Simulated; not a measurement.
Computed results, one entry a study.

### The (110) face of CsCl-type AlCo (20-atom slab): surface electronic structure

The cell holds 20 atoms: 10 Al and 10 Co. Cell: a = 2.819 Å, b = 3.987 Å, c = 33.943 Å, α = 90.0°, β = 90.0°, γ = 90.0°. It derives from AlCo. How the cell was made: stoichiometric; both faces alike; atoms in the cell: 20.; then relaxed. Regions: L1, 2 atoms (1 Al and 1 Co); L2, 2 atoms (1 Al and 1 Co); L3, 2 atoms (1 Co and 1 Al); mid, 4 atoms (2 Al and 2 Co); rest, 10 atoms (5 Al and 5 Co). Vacuum lies along c.

- method: DFT, PBEsol, plane-wave PAW, scalar-relativistic; PAW set soft_1
- program: unnamed code
- settings of one run: cutoff 420 eV, 14×10×1 k-mesh, Fermi-Dirac occupations, smearing width 0.05 eV, collinear spin, photon energies (21.2, 60, 1486.7, 5414.7, 5950) eV, gaussian fwhm 0.2 eV, lorentzian fwhm at zero 0.2 eV, lorentzian slope 0.05 eV per eV, sample temperature 300 K, light unpolarised, analyser angle 45 deg from the beam (unpolarised) or the polarisation (linear), emission gaussian fwhm 0.3 eV, emission angle 75 deg from the normal, DOS method Gaussian, spectral half width 0.08 eV, supercell matrix ([1, 0, 0], [0, 1, 0], [0, 0, 1]), primitive lattice ([2.819403, 0.0, 0.0], [0.0, 3.987238, 0.0], [0.0, 0.0, 33.942572]) Å, paw, PAW set soft 1, starting moments on Co, summing to 20 μB
- cost: 2 runs, 27 min in all on 4 threads of Intel Xeon at 2.50GHz (Skylake/Cascade Lake), shared host (the runs of this entry)
- notes: The program’s warnings: moment headroom below auto, seeded moment not kept and xc potential rough in thin density.
- work function: 4.93 eV
- Co 3d centre of the filled part above −10 eV, from the plotted curve, middle: -2.12 eV
- Co 3d centre of the filled part above −10 eV, from the plotted curve, layer 3: -2.02 eV
- Co 3d centre of the filled part above −10 eV, from the plotted curve, layer 1: -1.41 eV

The Fermi level of the (110) face of CsCl-type AlCo (20-atom slab) lies 4.93 eV below the vacuum. Only the strongest levels a point were stored, too few to count surface states.

[Hosts, paths, dates, database ids (printed as entryN), source tags and the programs' standing remarks are cut or masked in the printed files.]

[Maps of the electrostatic potential energy from the program leave out the sawtooth potential of an applied field or a dipole correction, so their vacuum need not be flat; work functions include it.]
